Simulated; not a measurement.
Consider GdGeRh, space group Pnma.

```
Gd Ge Rh
1.0
     4.35393    0.00000    0.00000
     0.00000    7.48449    0.00000
     0.00000    0.00000    7.02986
Gd Ge Rh
4 4 4
Direct
  0.00000 0.05629 0.49598
  0.00000 0.94371 0.99598
  0.50000 0.44370 0.50402
  0.50000 0.55630 0.00402
  0.00000 0.35282 0.79398
  0.00000 0.64718 0.29398
  0.50000 0.14717 0.20602
  0.50000 0.85283 0.70602
  0.00000 0.31990 0.15427
  0.00000 0.68010 0.65427
  0.50000 0.18009 0.84572
  0.50000 0.81991 0.34572
```

Computed with an electronic-structure code: PBEsol with U = 6 eV on Gd f; plane-wave spin-polarised DFT, collinear, default PAW files, self-consistent single point. Run with cutoff 420 eV, 8×6×6 k-mesh, Fermi-Dirac occupations, smearing width 0.15 eV, search for lower states off, initial order ferro ++++, supercell matrix ([1, 0, 0], [0, 1, 0], [0, 0, 1]), start orbitals atoms, starting moments 7 7 7 7 0 0 0 0 0 0 0 0 μB. The run is spin-polarised. Functional: PBEsol with U = 6 eV on Gd f. The cell is a computed entry of a database, at its computed volume; whether it is the phase that this substance takes at low temperature was not checked, so the results belong to this structure alone. The program's own search for lower states was off in the run that this rests on. The 4f shell is half filled, so it carries no orbital moment to first order.

Question: Give the site moment at this level of theory.

By Hund's rule a half-filled 4f shell holds seven parallel spins, so Gd carries about 7 μB. The site moments add up to 28.11 μB, near the cell's 28.78 μB; the rest lies between the atoms. Symmetry leaves 3 kinds of site among the 12 atoms, and equivalent atoms carry values of equal size. Of the site moment by atom, the largest in size is 7.08 μB, on Gd1.

Site moment by atom:

| atom | site moment (μB) |
| --- | --- |
| Gd1 | 7.08 |
| Gd2 | 7.08 |
| Gd3 | 7.08 |
| Gd4 | 7.08 |
| Ge5 | -0.01 |
| Ge6 | -0.01 |
| Ge7 | -0.01 |
| Ge8 | -0.01 |
| Rh9 | -0.05 |
| Rh10 | -0.05 |
| Rh11 | -0.05 |
| Rh12 | -0.05 |

Measured cost: 3.5 min on 8 threads of Arm Neoverse N1, shared host (SCF, PBEsol+U, spin-polarised, GdGeRh, 12 atoms, k-mesh 8×6×6, cutoff 420 eV).

[Logs and program files are shortened in this print: banners, set-up blocks, solver, clock and traceback lines can be left out without a mark of their own.]

[Logs are printed without paths, hosts, clocks, repeated set-up lines and the standing remarks that a program may print on its own settings, such as how far it seeks lower states.]

[Hosts, paths, dates, database ids (printed as entryN), source tags and the programs' standing remarks are cut or masked in the printed files.]

[Where a cell is said to come from a database of computed structures, the database is the Materials Project.]
